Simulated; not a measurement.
# How LiTaO3 absorbs and reflects light

Wanted: where LiTaO3 starts to absorb, how strongly, and its refractive index.

Main program and level: unnamed code; DFT, PBE, plane-wave PAW, default files, scalar-relativistic, independent-particle optical response without local fields.

### Step 1. The structure

It takes space group R3c (No. 161, trigonal). Conventional cell: a = 5.154 Å, b = 5.154 Å, c = 13.783 Å, α = 90.00°, β = 90.00°, γ = 120.00°. Nearest to Ta lie 6 O at 1.91 to 2.07 Å. O has 2 Ta at 1.91 to 2.07 Å and 2 Li at 2.04 to 2.31 Å nearest. Nearest to Li lie 6 O at 2.04 to 2.31 Å. Farther neighbours and most contacts between anions are not listed.

As a file:

```cif
data_structure
_symmetry_space_group_name_H-M 'R3c:H'
_symmetry_Int_Tables_number 161
_cell_length_a 5.1540
_cell_length_b 5.1540
_cell_length_c 13.7830
_cell_angle_alpha 90.000
_cell_angle_beta 90.000
_cell_angle_gamma 120.000
_cell_volume 317.08
loop_
_atom_site_label
_atom_site_type_symbol
_atom_site_symmetry_multiplicity
_atom_site_Wyckoff_symbol
_atom_site_fract_x
_atom_site_fract_y
_atom_site_fract_z
_atom_site_occupancy
Ta1 Ta 6 a 0.33333 0.66667 0.16757 1
O1 O 18 b 0.38280 0.37277 0.23647 1
Li1 Li 6 a 0.66667 0.33333 0.11413 1
```

### Step 2. Ground state and bands

The self-consistent density comes first; it also tells whether there is a gap, which decides the occupations and the need for a Drude term.

This step: DFT, PBE, plane-wave PAW, default files, scalar-relativistic, ground state.

input.yaml reads:

```yaml
crystal:
  lattice:
    - [2.577, 1.4878316437, 4.5943333333]
    - [-2.577, 1.4878316437, 4.5943333333]
    - [0.0, -2.9756632874, 4.5943333333]
  atoms:
    - { symbol: Ta, position: [0.4991, 0.4991, 0.4991] }
    - { symbol: Ta, position: [0.9991, 0.9991, 0.9991] }
    - { symbol: O, position: [0.1363, 0.77357, 0.38073] }
    - { symbol: O, position: [0.77357, 0.38073, 0.1363] }
    - { symbol: O, position: [0.38073, 0.1363, 0.77357] }
    - { symbol: O, position: [0.88073, 0.27357, 0.6363] }
    - { symbol: O, position: [0.6363, 0.88073, 0.27357] }
    - { symbol: O, position: [0.27357, 0.6363, 0.88073] }
    - { symbol: Li, position: [0.2192, 0.2192, 0.2192] }
    - { symbol: Li, position: [0.7192, 0.7192, 0.7192] }
kpoints:
  mp_grid: { grid: [6, 6, 6] }
  band_path:
    path:
      - [[0.0, 0.0, 0.0], [0.5, 0.0, 0.0], [0.5, 0.23658182, -0.23658182]]
      - [[0.76341818, 0.5, 0.23658182], [0.5, 0.5, 0.5], [0.0, 0.0, 0.0], [0.36829091, 0.0, -0.36829091]]
      - [[0.63170909, 0.36829091, 0.0], [0.5, 0.5, 0.0], [0.63170909, 0.63170909, 0.23658182], [0.5, 0.5, 0.5]]
      - [[0.5, 0.0, 0.0], [0.76341818, 0.36829091, 0.36829091]]
    npoints: 5
scf:
  occupations: { method: fermi_dirac, width: 0.05 }
  n_extra_bands: 14
hamiltonian:
  xc: pbe
  pseudopotentials: { kind: paw }
output:
  forces: true
  stress: true
  populations: true
  write_bands: true
```

Run with:

```bash
> dft run input.yaml --threads 4 --pin off --max-ram 8192MiB --backend cpu --events-out ev --progress --plain --runs-dir out
```

Numbers of over 12 decimals in the logs are rounded to 6 here.

Log:

```text
scf.n_extra_bands = 14 over 34 filled bands (N_el = 68.0): the run solves 48 bands
Engine: dft, x86_64-unknown-linux-gnu
Pseudopotentials: kind: paw
Pseudopotential: Ta, paw, valence charge 13, recommended cutoff 420 eV (normal), Ta.paw
Pseudopotential: O, paw, valence charge 6, recommended cutoff 420 eV (normal), O.paw
Pseudopotential: Li, paw, valence charge 3, recommended cutoff 420 eV (normal), Li.paw
Functional definition: PBE
  parameter kappa = 0.804
  parameter beta = 0.066725
  exchange = pbe_x(kappa = kappa, mu = beta*pi^2/3)
  correlation = pbe_c(beta = beta)
Crystal: 10 atoms, lattice volume = 105.692 Å³
Basis set: ecut = 420 eV, 2079 PW (Γ), exchange–correlation on 80×80×80 points (8 copies of the dense FFT grid, shifted against one another)
Bands: 48, of which v1, the nominal top of the filled ones, is band 34 counted from 1 (33 counted from 0)
Symmetry: 6 space group operations
Space group: R3c (ITA 161), of the structure as read, at distance tolerance 4.7e-5 Å
k-points: 32 of 216 (time reversal used)
Non-local potential: Ta, projectors of the file, l = 0: 3, l = 1: 2, l = 2: 2, l = 3: 1
Non-local potential: O, projectors of the file, l = 0: 2, l = 1: 2, l = 2: 1
Non-local potential: Li, projectors of the file, l = 0: 3, l = 1: 2, l = 2: 1
PAW form: soft (Blöchl's): semilocal exchange-correlation on the pseudo side does not see the compensation charge
PAW one-centre angular grid: Ta, 590 points (default); XC on 64 Gauss nodes
PAW one-centre angular grid: O, 110 points (default); XC on 64 Gauss nodes
PAW one-centre angular grid: Li, 110 points (default); XC on 64 Gauss nodes
Initial density: superposition of atomic densities (neutral atoms: chi_scale 0, normalization atom), corrected by the library's trained network
Initial wavefunctions: pseudopotential atomic-orbital guess
Functional: x = pbe(κ = 0.804, μ = 0.219515), c = pbe(β = 0.066725)
SCF iter   1: F=—  HF=-23690.729482 eV  |F-HF|=—  |Δ(HF+E_count)|=         —  Δρ=1.40e-3  dr2=7.60e-4  ethr=1.77e-3  ⟨swp⟩=6.0  Hψ=6208  notcnv=0  defer=70
preconditioner: auto → Resta (q_TF=auto, 2.535 Å⁻¹)  ε∞=4.3  [insulator: Δε(μ)=3.899 eV  Ē_g=13.876 eV  σ=0.050 eV  W_gap=1.00  n_scr=26 (ndim 8)  ℏωp=25.0 eV  f_vac=0.018  D(μ)=0.00/eV (n_scr^D=0)  ε∞_Penn≈4.3]
SCF iter   2: F=—  HF=-23690.730750 eV  |F-HF|=—  |Δ(HF+E_count)|=   1.27e-3  Δρ=7.79e-4  dr2=1.81e-4  ethr=1.12e-6  ⟨swp⟩=2.0  Hψ=2880  notcnv=0  defer=112
SCF iter   3: F=—  HF=-23690.731393 eV  |F-HF|=—  |Δ(HF+E_count)|=   6.43e-4  Δρ=3.29e-4  dr2=6.65e-5  ethr=2.66e-7  ⟨swp⟩=2.0  Hψ=2057  notcnv=0  defer=112
SCF iter   4: F=—  HF=-23690.731452 eV  |F-HF|=—  |Δ(HF+E_count)|=   5.92e-5  Δρ=5.94e-5  dr2=2.79e-6  ethr=9.78e-8  ⟨swp⟩=2.1  Hψ=1844  notcnv=0  defer=112
SCF iter   5: F=—  HF=-23690.731455 eV  |F-HF|=—  |Δ(HF+E_count)|=   3.28e-6  Δρ=1.68e-5  dr2=2.70e-7  ethr=4.11e-9  ⟨swp⟩=2.0  Hψ=2050  notcnv=0  defer=112
SCF iter   6: F=-23690.731456 eV  HF=-23690.731456 eV  |F-HF|=2.98e-8  |Δ(HF+E_count)|=   4.29e-7  Δρ=4.35e-6  dr2=1.83e-8  ethr=1.47e-10  ⟨swp⟩=10.5  Hψ=6256  notcnv=0
SCF 1 converged in 6 iterations: F = -23690.731456 eV  dr2 = 1.83e-8
  greatest PAW one-centre occupation: 1.000 electrons in one spin orbital (limit 2), on the Li atom at site 9 (counted from 0), in its partial waves of l = 0
NSCF: frozen V_eff on 49 k-points
SCF converged after 6 iterations
Free energy (F): -23690.731456 eV
Harris-Foulkes:  -23690.731456 eV  (|F-HF|=2.98e-8)
Internal energy: -23690.731456 eV  (E = F + TS)
E sigma→0 (E₀):  -23690.731456 eV
Fermi energy:    9.683741 eV
--- Per-component energies (eV) ---
  E_band       = -589.042041
  E_kinetic    = 1827.061125
  E_local      = -3995.488651  (includes V_loc(G=0)·N_el)
  E_nonlocal   = 250.546162
  E_hartree    = 1399.006843
  E_xc         = -902.092057
  E_vxc        = -1001.775142  (∫ρ·V_xc dr)
  E_paw        = -17785.355124  (= ΣΔE_a)
  E_vpaw       = -467.413136  (= ΣTr[D̂ρ^β])
  E_aug_tail   = 0.015201  (compensation charges beyond the density's cutoff)
  E_ewald      = -4484.424955
  E_smearing   = -0.000000  (= −TS)
  E_closure    = -0.000000  (closes the sum)
  Σ components = -23690.731456   (vs F -23690.731456, Δ=0.00e0)
--- Forces (eV/Å), atoms counted from 1 ---
  atom   1  Ta     0.00000000     0.00000000     0.16016401
  atom   2  Ta     0.00000000     0.00000000     0.16016401
  atom   3  O     -0.17526080    -0.12020708    -0.03739857
  atom   4  O     -0.01647199     0.21188385    -0.03739857
  atom   5  O      0.19173279    -0.09167676    -0.03739857
  atom   6  O      0.01647199     0.21188385    -0.03739857
  atom   7  O     -0.19173279    -0.09167676    -0.03739857
  atom   8  O      0.17526080    -0.12020708    -0.03739857
  atom   9  Li    -0.00000000    -0.00000000    -0.04798121
  atom  10  Li    -0.00000000    -0.00000000    -0.04798121
  max |Σ_I F_I| component: 2.58e-5 eV/Å
--- Stress (GPa, compression-positive) ---
        5.251688       0.000000       0.000000
        0.000000       5.251688      -0.000000
        0.000000       0.000000       5.222911
  P = ⅓ Tr σ = 5.2421 GPa (52.421 kbar)
--- Band table (eV; the first three rows and the last of 32) ---
  k-point 0: bands = [... 30 lower, 7.2133, 7.3407, 7.6843, 7.6843, 11.6132, 11.6132, 11.9564, 13.6523, ... 10 higher]
  k-point 1: bands = [... 30 lower, 7.3231, 7.3888, 7.5566, 7.6222, 11.7450, 11.7635, 12.1006, 13.6687, ... 10 higher]
  k-point 2: bands = [... 30 lower, 7.2790, 7.3696, 7.4962, 7.5998, 12.0304, 12.1637, 12.6039, 13.3224, ... 10 higher]
  k-point 31: bands = [... 30 lower, 7.4051, 7.4051, 7.4051, 7.4051, 12.9713, 12.9713, 13.2581, 13.2581, ... 10 higher]
--- Löwdin populations: 10 sites ---
  site symbol       q [e]
     0     Ta     11.2926
     1     Ta     11.2926
     2      O      6.7534
     3      O      6.7534
     4      O      6.7534
     5      O      6.7534
     6      O      6.7534
     7      O      6.7534
     8     Li      2.2742
     9     Li      2.2742
  spilling = 0.005092 (of n_electrons = 68.000000)
```

Elapsed: 6.9 s, on 4 threads of Intel Xeon at 2.70GHz, shared host; peak memory 0.58 GiB; 25 s of CPU time.

Read-outs, printed or worked out from the files:

| Item | Value |
| --- | --- |
| free energy | -23690.7315 eV |
| Fermi energy | 9.684 eV |
| gap by band count | 3.909 eV |
| electrons | 68 |
| symmetry operations | 6 |
| pressure | 5.242 GPa |
| gap on the k-mesh | 3.909 eV |
| volume | 105.7 Å³ |
| gap on the path | 3.914 eV |
| least direct gap on the path | 3.929 eV |

There is a gap, 3.91 eV on the path, so no carriers' term is needed. The cell is left with a pressure of 5.2 GPa and forces up to 0.22 eV/Å, as it stands unrelaxed at this level.

Electronic bands along the path, in eV, zero at the Fermi level; v1 is the highest filled band, c1 the lowest empty one:

```csv
point,v4,v3,v2,v1,c1,c2,c3,c4
Γ,-2.47,-2.34,-2.00,-2.00,1.93,1.93,2.27,3.97
0.60 of the way,-2.40,-2.32,-2.18,-2.07,2.28,2.38,2.81,3.74
L,-2.33,-2.33,-2.23,-2.23,2.71,2.71,3.38,3.38
0.40 of the way,-2.40,-2.40,-2.19,-2.19,2.52,2.52,3.40,3.40
B1,-2.66,-2.66,-2.29,-2.29,2.48,2.48,3.33,3.33
jump to B,-2.66,-2.66,-2.29,-2.29,2.48,2.48,3.33,3.33
0.60 of the way,-2.49,-2.49,-2.26,-2.26,2.98,2.98,3.49,3.49
Z,-2.28,-2.28,-2.28,-2.28,3.29,3.29,3.57,3.57
0.40 of the way,-2.49,-2.49,-2.04,-2.04,2.70,2.74,2.74,3.95
Γ,-2.47,-2.34,-2.00,-2.00,1.93,1.93,2.27,3.97
0.40 of the way,-2.47,-2.32,-2.23,-2.02,2.14,2.33,2.53,3.74
X,-2.80,-2.50,-2.41,-2.13,2.12,2.65,3.31,3.37
jump to Q,-2.80,-2.50,-2.41,-2.13,2.12,2.65,3.31,3.37
0.40 of the way,-2.79,-2.63,-2.39,-2.17,2.01,2.64,3.28,3.33
F,-2.84,-2.55,-2.42,-2.24,1.99,2.63,3.22,3.30
0.40 of the way,-2.81,-2.65,-2.45,-2.21,2.07,2.63,3.28,3.29
P1,-2.78,-2.75,-2.48,-2.15,2.40,2.67,3.25,3.44
0.40 of the way,-2.55,-2.47,-2.46,-2.18,2.76,2.97,3.33,3.54
Z,-2.28,-2.28,-2.28,-2.28,3.29,3.29,3.57,3.57
jump to L,-2.33,-2.33,-2.23,-2.23,2.71,2.71,3.38,3.38
0.40 of the way,-2.46,-2.38,-2.31,-2.16,2.59,2.74,3.21,3.52
P,-2.78,-2.75,-2.48,-2.15,2.40,2.67,3.25,3.44
```

### Step 3. Spectrum

With the density converged, the vertical transitions are summed over the zone.

This step: DFT, PBE, plane-wave PAW, default files, scalar-relativistic, independent-particle optical response without local fields.

input.yaml, the sections that differ from step 2:

```yaml
kpoints:
  mp_grid: { grid: [6, 6, 6] }
scf:
  occupations: { method: fixed }
output:
  optics:
    e_range: [0, 14]
    de: 0.05
    sigma: 0.1
    nscf_kmesh: { grid: [6, 6, 6] }
    bands: { spectra_wanted_up_to: 14 }
# crystal, hamiltonian: as in step 2
```

Log:

```text
[...]
Crystal: 10 atoms, lattice volume = 105.692 Å³
Basis set: ecut = 420 eV, 2079 PW (Γ)
Bands: 44, of which v1, the nominal top of the filled ones, is band 34 counted from 1 (33 counted from 0)
[... 1 set-up line as in the run before ...]
[...]
k-points: 32 of 216 (time reversal used)
[...]
SCF iter   1: F=—  HF=-23690.729720 eV  |F-HF|=—  |Δ(HF+E_count)|=         —  Δρ=1.40e-3  dr2=7.28e-4  ethr=1.77e-3  ⟨swp⟩=5.0  Hψ=5096  notcnv=0  defer=234
[...]
SCF iter   9: F=-23690.731526 eV  HF=-23690.731526 eV  |F-HF|=1.09e-11  |Δ(HF+E_count)|=  1.46e-11  Δρ=4.50e-8  dr2=1.76e-12  ethr=1.00e-12  ⟨swp⟩=11.2  Hψ=4897  notcnv=0
SCF 1 converged in 9 iterations: F = -23690.731526 eV  dr2 = 1.76e-12
[...]
NSCF: frozen V_eff on 32 k-points
[...]
output.optics: what the bands over the 70 summed would add to eps1, eps2 and the energy-loss function is held between a lower and an upper bound (8 Lanczos steps). eps1, eps2 and their loss function (loss_summed_bands) are given on every row as the summed bands alone make them. Along an axis, on a row where the two bounds hold the loss function to about 1 % of the greater of itself and 0.5 % of |1/eps|, its cell (loss_completed) is given, with the completed eps1 and eps2 that it is formed of (a cell that is left empty reads nan in the table and null in the record). The two bounds hold it so along every axis on all 281 rows up to 14.000 eV. [rest of the remark cut]
SCF converged after 9 iterations
Free energy (F): -23690.731526 eV
[...]
Internal energy: -23690.731526 eV  (E = F + TS)
E sigma→0 (E₀):  -23690.731526 eV
Fermi energy:    7.704023 eV
[...]
--- Band table (eV; the first three rows and the last of 32) ---
  k-point 0: bands = [... 30 lower, 7.2134, 7.3407, 7.6843, 7.6843, 11.6132, 11.6132, 11.9565, 13.6523, ... 6 higher]
  k-point 1: bands = [... 30 lower, 7.3231, 7.3888, 7.5566, 7.6222, 11.7450, 11.7635, 12.1006, 13.6687, ... 6 higher]
  k-point 2: bands = [... 30 lower, 7.2791, 7.3697, 7.4962, 7.5998, 12.0304, 12.1638, 12.6040, 13.3225, ... 6 higher]
  k-point 31: bands = [... 30 lower, 7.4051, 7.4051, 7.4051, 7.4051, 12.9713, 12.9713, 13.2581, 13.2581, ... 6 higher]
```

The job ended after 44 s (4 threads; peak memory 1.5 GiB; 2.8 min of CPU time).

Numbers from this step:

| Item | Value |
| --- | --- |
| electronic dielectric constant ε∞, mean over x, y and z (by symmetry where fewer were run) | 5.219 |
| absorption onset, first axis (α over 10⁴ cm⁻¹, or the direct gap if that lies higher) | 3.935 eV |
| main peak of Im epsilon, first axis | 5.694 eV |
| least direct gap on the mesh | 3.929 eV |
| bands summed | 70 |
| spectra valid up to | 23.24 eV |
| program's estimate of the k-sum error in Im epsilon | 0.14 % |
| electrons in the f-sum | 41.48 |

The Im ε has structure finer than the step of the table below, so its rows give means over 0.5 eV, whole bins alone (the curve runs from 0 to 14 eV). Peaks (eV: height): E ∥ x or y 5.70: 9.20, 9.20: 4.94; E ∥ z 4.95: 10.2, 5.95: 8.63, 9.30: 5.86, 11.35: 4.44.

The Im ε by photon energy; means over each step:

```csv
photon energy (eV),E ∥ x or y,E ∥ z
3.5,5.3e-5,0
4.0,0.451,0.197
4.5,5.20,6.14
5.0,8.19,9.07
5.5,8.50,5.91
6.0,8.02,7.92
6.5,5.64,5.39
7.0,3.42,2.66
7.5,2.24,1.75
8.0,1.87,1.94
8.5,2.11,2.23
9.0,3.92,4.17
9.5,4.52,4.87
10.0,4.07,3.66
10.5,3.48,3.47
11.0,3.42,3.50
11.5,3.51,3.69
12.0,2.67,2.30
12.5,2.53,2.15
13.0,2.31,2.26
13.5,2.23,2.29
```

Table of Re ε by photon energy:

```csv
photon energy (eV),E ∥ x or y,E ∥ z
0.0,5.26,5.14
0.5,5.28,5.16
1.0,5.36,5.23
1.5,5.49,5.36
2.0,5.69,5.56
2.5,6.00,5.86
3.0,6.49,6.34
3.5,7.33,7.17
4.0,9.43,9.14
4.5,11.4,13.2
5.0,7.47,4.56
5.5,5.01,4.35
6.0,2.21,2.07
6.5,-1.02,-0.742
7.0,0.106,0.00942
7.5,0.805,1.51
8.0,2.08,2.58
8.5,3.10,3.16
9.0,3.99,4.71
9.5,1.83,1.11
10.0,1.55,1.24
10.5,0.637,0.717
11.0,1.06,1.38
11.5,0.486,-0.532
12.0,0.311,0.0142
12.5,0.385,0.428
13.0,0.335,0.717
13.5,0.488,0.494
14.0,0.330,0.151
```

The refractive index n and extinction k by photon energy:

```csv
photon energy (eV),"n, E ∥ x or y","k, E ∥ x or y","n, E ∥ z","k, E ∥ z"
0.0,2.29,0,2.27,0
0.5,2.30,0,2.27,0
1.0,2.31,0,2.29,0
1.5,2.34,0,2.31,0
2.0,2.39,0,2.36,0
2.5,2.45,0,2.42,0
3.0,2.55,0,2.52,0
3.5,2.71,0,2.68,0
4.0,3.07,0.0514,3.02,0.0105
4.5,3.47,0.811,3.74,0.865
5.0,3.08,1.42,2.79,1.80
5.5,2.72,1.54,2.36,1.11
6.0,2.29,1.75,2.34,1.84
6.5,1.47,1.78,1.54,1.76
7.0,1.34,1.30,1.14,1.14
7.5,1.24,0.863,1.37,0.615
8.0,1.56,0.603,1.70,0.563
8.5,1.85,0.558,1.87,0.566
9.0,2.19,0.902,2.34,0.877
9.5,1.84,1.24,1.73,1.37
10.0,1.72,1.19,1.58,1.12
10.5,1.42,1.18,1.45,1.18
11.0,1.52,1.12,1.58,1.05
11.5,1.44,1.26,1.28,1.48
12.0,1.20,1.06,1.06,1.05
12.5,1.20,1.02,1.15,0.945
13.0,1.14,0.987,1.25,0.923
13.5,1.18,0.952,1.21,0.986
14.0,1.15,0.993,1.09,1.02
```

Values under 1 per cm are given as 1. Table of absorption coefficient by photon energy:

```csv
photon energy (eV),E ∥ x or y (1/cm),E ∥ z (1/cm)
0.000,1,1
0.500,1,1
1.000,1,1
1.500,1,1
2.000,1,1
2.500,1,1
3.000,1,1
3.500,1,1
4.000,20835,4254
4.500,3.7e5,3.9e5
5.000,7.2e5,9.1e5
5.500,8.6e5,6.2e5
6.000,1.1e6,1.1e6
6.500,1.2e6,1.2e6
7.000,9.2e5,8.1e5
7.500,6.6e5,4.7e5
8.000,4.9e5,4.6e5
8.500,4.8e5,4.9e5
9.000,8.2e5,8.0e5
9.500,1.2e6,1.3e6
10.000,1.2e6,1.1e6
10.500,1.3e6,1.3e6
11.000,1.2e6,1.2e6
11.500,1.5e6,1.7e6
12.000,1.3e6,1.3e6
12.500,1.3e6,1.2e6
13.000,1.3e6,1.2e6
13.500,1.3e6,1.3e6
14.000,1.4e6,1.4e6
```

The loss function −Im 1/ε at q → 0 has structure finer than the step of the table below, so its rows give means over 0.5 eV, whole bins alone (the curve runs from 0 to 14 eV). Peaks (eV: height): E ∥ x or y 7.50: 0.408, 13.25: 0.438; E ∥ z 7.20: 0.459, 10.60: 0.294, 12.15: 0.465, 13.70: 0.457.

Table of loss function −Im 1/ε at q → 0 by energy loss; means over each step:

```csv
energy loss (eV),E ∥ x or y,E ∥ z
3.5,8.2e-7,0
4.0,0.00415,0.00172
4.5,0.0337,0.0313
5.0,0.0673,0.0889
5.5,0.0885,0.113
6.0,0.118,0.115
6.5,0.183,0.189
7.0,0.295,0.378
7.5,0.377,0.328
8.0,0.251,0.190
8.5,0.153,0.146
9.0,0.130,0.114
9.5,0.190,0.194
10.0,0.221,0.247
10.5,0.274,0.269
11.0,0.267,0.253
11.5,0.280,0.274
12.0,0.371,0.434
12.5,0.387,0.444
13.0,0.424,0.408
13.5,0.428,0.422
```

At chosen wavelengths:

```csv
wavelength (nm),n xy,k xy,R (%) xy,1/α xy,n z,k z,R (%) z,1/α z
1550,2.31,0.000,15.6,over 1 mm,2.28,0.000,15.2,over 1 mm
800,2.35,0.000,16.2,over 1 mm,2.32,0.000,15.8,over 1 mm
633,2.38,0.000,16.7,over 1 mm,2.35,0.000,16.3,over 1 mm
532,2.43,0.000,17.3,over 1 mm,2.40,0.000,16.9,over 1 mm
450,2.49,0.000,18.3,over 1 mm,2.47,0.000,17.9,over 1 mm
365,2.67,0.000,20.7,over 1 mm,2.64,0.000,20.3,over 1 mm
193,1.64,1.921,38.5,8.0 nm,1.69,1.806,35.6,8.5 nm
```

Rows near the edge hang on the gap, which this functional as a rule makes too small, and phonon-assisted absorption is left out.

Through 1 µm of it, D65 light comes out colourless, dimmed by reflection (x = 0.315, y = 0.332; 71 % transmitted).

At 1064 nm the birefringence n(z) − n(x) is -0.028: the crystal is uniaxial negative at this level.

The f-sum over the summed bands holds 41.5 of the cell's 68 electrons outside the frozen cores, 32 of which lie in bands more than 12 eV below the Fermi level, whose transitions come at higher energies. Up to 14 eV the strength has a mean oscillator energy of 7.6 eV, and these transitions give 82 % of ε∞ − 1 along x; the rest comes from higher ones.

### Step 4. Summary of results

| Item | Value |
| --- | --- |
| gap on the path | 3.91 eV |
| least direct gap on the path | 3.93 eV |
| electronic dielectric constant ε∞, mean over x, y and z (by symmetry where fewer were run) (independent particles) | 5.22 |
| absorption onset, first axis (α over 10⁴ cm⁻¹, or the direct gap if that lies higher) | 3.94 eV |
| main peak of Im epsilon, first axis | 5.69 eV |

At this level (PBE, independent particles) LiTaO3 has a mean ε∞ = 5.22 and n = 2.31 at 1550 nm (E ∥ x); absorption sets in near 3.9 eV, and Im ε peaks at 5.7 eV (E ∥ x). The gap on the path, 3.91 eV, is indirect by a hair: the least direct gap lies 15 meV higher. Absorption passes 10⁴ cm⁻¹ from the direct gap on, 3.93 eV, in the ultraviolet, so the visible is passed. Distinct maxima of Im ε, read by a parabola through the highest points, lie at 5.03 eV (8.8), 5.69 eV (9.2), 9.20 eV (4.9) and 11.52 eV (3.6) for E ∥ x or y. The static values by axis are 5.26 (xy), 5.14 (z). The f-sum over the summed bands holds 41.5 of the cell's 68 electrons outside the frozen cores, 32 of which lie in bands more than 12 eV below the Fermi level, whose transitions come at higher energies. Up to 14 eV the strength has a mean oscillator energy of 7.6 eV, and these transitions give 82 % of ε∞ − 1 along x; the rest comes from higher ones. Through 1 µm of it, D65 light comes out colourless, dimmed by reflection (x = 0.315, y = 0.332; 71 % transmitted). At 1064 nm the birefringence n(z) − n(x) is -0.028: the crystal is uniaxial negative at this level. Excitons and phonon-assisted transitions are missing, and so are local fields; PBE gaps are as a rule too small, which pulls the onset down and ε∞ up. In the base run ε includes the program's bounded estimate of what the bands above those summed add. Spin-orbit coupling is left out although heavy atoms are present.

[Logs are printed without paths, hosts, clocks, repeated set-up lines and the standing remarks that a program may print on its own settings, such as how far it seeks lower states.]

[Hosts, paths, dates, database ids (printed as entryN), source tags and the programs' standing remarks are cut or masked in the printed files.]
